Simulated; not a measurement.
# Te2Pd (P-3m1): phonons along a line and the smearing

Wanted: frequencies of Te2Pd (P-3m1) solved wavevector by wavevector at several smearings. The first relaxation steps of the session are not shown, so no cell shown is the starting entry, unless a step says so.

Calculated with an electronic-structure code; DFT PBEsol, scalar-relativistic, plane waves, PAW.

### Step 1. The cell after earlier relaxation steps

Symmetry: P-3m1, No. 164, trigonal system. The conventional cell has a = 4.047 Å, b = 4.047 Å, c = 5.061 Å, α = 90.00°, β = 90.00°, γ = 120.00°. Te has 3 Pd at 2.70 Å nearest. Pd has 6 Te at 2.70 Å nearest. Farther neighbours and most contacts between anions are not listed.

Coordinates:

```cif
data_structure
_symmetry_space_group_name_H-M 'P-3m1'
_symmetry_Int_Tables_number 164
_cell_length_a 4.0472
_cell_length_b 4.0472
_cell_length_c 5.0614
_cell_angle_alpha 90.000
_cell_angle_beta 90.000
_cell_angle_gamma 120.000
_cell_volume 71.80
loop_
_atom_site_label
_atom_site_type_symbol
_atom_site_symmetry_multiplicity
_atom_site_Wyckoff_symbol
_atom_site_fract_x
_atom_site_fract_y
_atom_site_fract_z
_atom_site_occupancy
Te1 Te 2 d 0.33333 0.66667 0.26561 1
Pd1 Pd 1 a 0.00000 0.00000 0.00000 1
```

### Step 2. Relaxing tightly for phonons

Phonons are second derivatives about the minimum, so the remaining forces must be small: the thresholds are tightened. Earlier relaxation steps are not shown.

Input file input.yaml:

```yaml
crystal:
  lattice:
    - [4.0471834471, 0.0, 0.0]
    - [-2.0235917236, 3.504963679, 0.0]
    - [0.0, 0.0, 5.061397362]
  atoms:
    - { symbol: Te, position: [0.3333333333, 0.6666666667, 0.265606604] }
    - { symbol: Te, position: [0.6666666667, 0.3333333333, 0.734393396] }
    - { symbol: Pd, position: [0.0, 0.0, 0.0] }
kpoints:
  mp_grid: { grid: [9, 9, 6] }
hamiltonian:
  xc: pbesol
scf:
  occupations: { method: methfessel_paxton, width: 0.2 }
output:
  forces: true
  stress: true
  eigenvalues: true
relax:
  adjacent_minimum: "off"
  f_tol: 0.001
  max_steps: 60
  cell: { stress_tol: 0.01 }
```

Started as:

```bash
> dft run input.yaml --threads 4 --pin off --max-ram 8192MiB --backend cpu --events-out ev --progress --plain --runs-dir out
```

Numbers of over 12 decimals in the logs are rounded to 6 here.

Log:

```text
[the first part of the log is left out]
  E_paw        = -12854.529154  (= ΣΔE_a)
  E_vpaw       = -1090.508804  (= ΣTr[D̂ρ^β])
  E_aug_tail   = -0.000176  (compensation charges beyond the density's cutoff)
  E_ewald      = -5763.827606
  E_core_change = 1.052154  (= ΣΔE_core)
  E_smearing   = 0.003908  (= −TS)
  E_closure    = -0.000000  (closes the sum)
  Σ components = -20710.779883   (vs F -20710.779883, Δ=0.00e0)
--- Forces (eV/Å), atoms counted from 1 ---
  atom   1  Te    -0.00000000    -0.00000000    -0.00076244
  atom   2  Te     0.00000000     0.00000000     0.00076244
  atom   3  Pd     0.00000000    -0.00000000     0.00000000
  max |Σ_I F_I| component: 2.89e-19 eV/Å
--- Stress (GPa, compression-positive) ---
        0.002865      -0.000000      -0.000000
        0.000000       0.002865       0.000000
        0.000000       0.000000       0.003295
  P = ⅓ Tr σ = 0.0030 GPa (0.030 kbar)
--- Band table (eV; the first three rows and the last of 62) ---
  k-point 0: bands = ["-72.0350", "-37.8197", "-37.8197", "-37.7367", "-24.2094", "-24.2094", "-24.2039", "-24.1962", "-24.1798", "-24.1798", "-24.1687", "-24.1687", "-24.1678", "-24.1678", "-0.5943", "2.9134", "6.8847", "7.9340", "7.9340", "9.6334", "9.6334", "10.7202", "12.9618", "12.9618", "13.6684", "13.6684", "15.0031", "15.9568", "18.1722", "19.4569"]
  k-point 1: bands = ["-72.0350", "-37.8197", "-37.8197", "-37.7367", "-24.2080", "-24.2080", "-24.2037", "-24.1963", "-24.1826", "-24.1826", "-24.1683", "-24.1683", "-24.1668", "-24.1668", "-0.4505", "2.4470", "7.4447", "7.9635", "7.9635", "9.6232", "9.6232", "10.7557", "12.6206", "12.6206", "14.0903", "14.0903", "14.3349", "16.2036", "18.6052", "19.1953"]
  k-point 2: bands = ["-72.0350", "-37.8197", "-37.8197", "-37.7367", "-24.2046", "-24.2046", "-24.2032", "-24.1967", "-24.1881", "-24.1881", "-24.1682", "-24.1682", "-24.1648", "-24.1648", "-0.0261", "1.5372", "8.0248", "8.0248", "8.5186", "9.6057", "9.6057", "10.8992", "12.2217", "12.2217", "13.0481", "14.6937", "14.6937", "16.9865", "18.7234", "18.7234"]
  k-point 61: bands = ["-72.0349", "-37.8216", "-37.8216", "-37.7365", "-24.2046", "-24.2046", "-24.2018", "-24.1887", "-24.1879", "-24.1879", "-24.1673", "-24.1672", "-24.1672", "-24.1655", "1.6876", "1.6876", "7.3248", "7.3248", "8.5087", "9.0608", "9.3909", "9.3909", "9.8568", "10.4530", "10.4530", "15.6936", "15.6936", "20.2406", "20.3417", "20.3751"]
--- Relaxed structure (4 steps of the walk, 3 accepted, 1 SCFs on fresh bases) ---
  F+E_penalty+E_count = -20710.77988302 eV   max|allowed force component| = 7.624e-4 eV/Å   (the final SCF, on the basis selected at the relaxed cell)
  cell:  # Å, volume = 71.7727 Å³
    - [4.047406, 2.886907976276818e-11, 0]
    - [-2.023703, 3.505157, 0]
    - [0, 0, 5.059120]
  atoms:
    - { symbol: Te, position: [0.333333, 0.666667, 0.265649] }
    - { symbol: Te, position: [0.666667, 0.333333, 0.734351] }
    - { symbol: Pd, position: [0, 0, 0] }
```

It took 7.8 s on 4 threads of Arm Neoverse V2, shared host; peak memory 0.45 GiB; 29 s of CPU time.

Little changed from the start: no atom moved by 0.005 Å and no cell edge by 0.1 %.

Numbers from this step:

```yaml
pressure: 0.003008 GPa
volume_per_atom: 23.92 Å³
metallic_on_mesh: yes
gap_on_the_k_mesh: 0 eV
```

The largest force is now 7.6e-4 eV/Å and the largest stress component 0.0033 GPa, small enough for phonons.

### Step 3. Phonons along a line: Fermi–Dirac smearing of 0.1 eV

The smearing blurs the Fermi surface that screens the phonons; a Fermi–Dirac width is an electronic temperature.

Input file input.yaml:

```yaml
crystal:
  lattice:
    - [4.0474061173, 0.0, 0.0]
    - [-2.0237030587, 3.505156517, 0.0]
    - [0.0, 0.0, 5.0591199405]
  atoms:
    - { symbol: Te, position: [0.3333333333, 0.6666666667, 0.2656486422] }
    - { symbol: Te, position: [0.6666666667, 0.3333333333, 0.7343513578] }
    - { symbol: Pd, position: [0.0, 0.0, 0.0] }
kpoints:
  mp_grid: { grid: [12, 12, 9] }
hamiltonian:
  xc: pbesol
scf:
  occupations: { method: fermi_dirac, width: 0.1 }
output:
  eigenvalues: true
phonons:
  method: dfpt
  qpoints:
    - [0, 0, 0]
    - [0.083333333, 0.0, 0.0]
    - [0.166666667, 0.0, 0.0]
    - [0.25, 0.0, 0.0]
    - [0.333333333, 0.0, 0.0]
    - [0.416666667, 0.0, 0.0]
    - [0.5, 0.0, 0.0]
```

Log:

```text
The run solves and reports these wavevectors of phonons.qpoints, in the list's order, at another value: [0.083333333, 0.0, 0.0] as [0.083333, 0.0, 0.0], [0.166666667, 0.0, 0.0] as [0.166667, 0.0, 0.0], [0.333333333, 0.0, 0.0] as [0.333333, 0.0, 0.0], [0.416666667, 0.0, 0.0] as [0.416667, 0.0, 0.0].
[...]
Crystal: 3 atoms, lattice volume = 71.773 Å³
Basis set: ecut = 420 eV, 1397 PW (Γ), exchange–correlation on 60×60×72 points (8 copies of the dense FFT grid, shifted against one another)
Bands: 30, of which v1, the nominal top of the filled ones, is band 25 counted from 1 (24 counted from 0)
Symmetry: 12 space group operations
k-points: 143 of 1296
[...]
SCF iter   1: F=—  HF=-20710.807804 eV  |F-HF|=—  |Δ(HF+E_count)|=         —  Δρ=7.54e-3  dr2=5.29e-2  ethr=1.77e-3  ⟨swp⟩=6.1  Hψ=18398  notcnv=0
[...]
SCF iter  11: F=-20710.799338 eV  HF=-20710.799338 eV  |F-HF|=3.64e-12  |Δ(HF+E_count)|=  1.82e-11  Δρ=7.88e-8  dr2=3.98e-12  ethr=1.00e-12  ⟨swp⟩=6.0  Hψ=18428  notcnv=0
the search or the solves at the SCF's close seem to have found levels that the self-consistency loop had missed (the run counts 1). By its estimate they hold under 1e-12 electrons; where the run keeps them, the occupations were computed again with them
SCF 1 converged in 11 iterations: F = -20710.799338 eV  dr2 = 3.98e-12
[...]
NSCF: frozen V_eff on 143 k-points
WARN: eigensolver did not converge (k=53): 1 band(s) unlocked after 20 sweeps at ethr=1.36e-12 eV (storage-precision floor; scheduled 1.00e-12 eV) (lowest unlocked band 29, counted from 0; max residual 5.49e-6 eV among the unlocked bands, 5.49e-6 eV over every band; other slots of this pass that fall short are told together in one closing line; warning suppressed until the next SCF loop or pass starts)
[...]
DFPT response loops at q = (0, 0, 0) (fractional): preconditioner auto → Kerker (q_TF=auto, 2.569 Å⁻¹) (partly filled bands, converged f_vac=0.006); β = 1.00, the filter's whole step (`scf.mixing.beta` (0.50) is not read by the response loops under this deck's `scf.mixing.preconditioner`; to damp them name `kerker` or `kerker_dos`, under which they read `scf.mixing.beta`, and type it under 1.00, their step now; both keys bind the ground state too); Broyden in place of MSR1
[...]
SCF converged after 11 iterations
Free energy (F): -20710.799338 eV
[...]
Internal energy: -20710.752612 eV  (E = F + TS)
E sigma→0 (E₀):  -20710.775975 eV
Entropy (-TS):   -0.046726 eV (-15.575 meV/atom)
Fermi energy:    13.044043 eV
[...]
--- Band table (eV; the first three rows and the last of 143) ---
  k-point 0: bands = [... 21 lower, 10.7268, 12.9617, 12.9617, 13.6702, 13.6702, 15.0000, 15.9543, 18.1734, ... 1 higher]
  k-point 1: bands = [... 21 lower, 10.7417, 12.7733, 12.7733, 13.8950, 13.8950, 14.6787, 16.0568, 18.3972, ... 1 higher]
  k-point 2: bands = [... 21 lower, 10.7919, 12.4709, 12.4709, 13.9209, 14.3011, 14.3011, 16.4119, 18.8213, ... 1 higher]
  k-point 142: bands = [... 21 lower, 9.3887, 9.8707, 10.4696, 10.4696, 15.5908, 15.5908, 20.1240, 20.3258, ... 1 higher]
--- Phonons (Γ-DFPT): 4 representative perturbations + reference (Σ response iterations 14) ---
  ASR residual: 3.251e-4 → 0.000e0 eV/Å²; symmetrization residual: 8.593e-6 eV/Å²
  ASR residual per site (eV/Å²): 1.07e-4 1.07e-4 3.25e-4
  Γ frequencies (cm⁻¹): 0.00 0.00 0.00 81.12 81.12 135.41 171.75 184.74 184.74
  non-analytic LO–TO correction: not included (Born effective charges unavailable; polar crystals: no LO–TO splitting at Γ)
--- Phonons (arbitrary-q DFPT): 7 explicit q-points ---
  q = [0, 0, 0] (of the zone-centre solve; hermiticity 1.82e-6, symmetrization 2.15e-10): -0.00 -0.00 0.00 81.12 81.12 135.41 171.75 184.74 184.74
  q = [0.083333, 0, 0] (4 solved perturbations in 3996 linear systems a pass and spin channel, the states on 1296 of 1296 k-point pairs; hermiticity 2.02e-6, symmetrization 1.60e-10): 15.46 16.56 31.11 82.38 90.57 136.21 170.39 183.93 184.38
[...]
sum rule: each row above includes the acoustic sum rule's correction from the zone centre's row sums; it moved no ω² by more than (0.91 cm⁻¹)²
```

It took 21 min on 4 threads; peak memory 5.2 GiB; 83 min of CPU time.

Each wavevector solved by linear response. The frequency by |q| along the line; 7 of 9 lines:

| \|q\| along the line (Å⁻¹) | mode 1 (cm⁻¹) | mode 2 (cm⁻¹) | mode 3 (cm⁻¹) | mode 4 (cm⁻¹) | mode 5 (cm⁻¹) | mode 6 (cm⁻¹) | mode 7 (cm⁻¹) |
| --- | --- | --- | --- | --- | --- | --- | --- |
| 0.000 | 0 | 0 | 0 | 81.1 | 81.1 | 135 | 172 |
| 0.149 | 15.5 | 16.6 | 31.1 | 82.4 | 90.6 | 136 | 170 |
| 0.299 | 32.3 | 33.1 | 60 | 90.5 | 106 | 137 | 168 |
| 0.448 | 48.4 | 49.0 | 82.3 | 100 | 113 | 135 | 167 |
| 0.598 | 63.0 | 63 | 94.2 | 105 | 112 | 133 | 165 |
| 0.747 | 73.5 | 75.7 | 96.2 | 104 | 105 | 132 | 165 |
| 0.896 | 77.3 | 86.7 | 88.0 | 101 | 102 | 133 | 166 |

### Step 4. Results

```yaml
phonon_run_of_the_rows_without_a_label_of_their_own: PBEsol, k 12×12×9
lowest_branch_at_the_last_solved_point_fermi_dirac_0p1_ev: 77.3 cm⁻¹ at |q| = 0.896 Å⁻¹
```

In words: 

[Logs are printed without paths, hosts, clocks, repeated set-up lines and the standing remarks that a program may print on its own settings, such as how far it seeks lower states.]

[Hosts, paths, dates, database ids (printed as entryN), source tags and the programs' standing remarks are cut or masked in the printed files.]
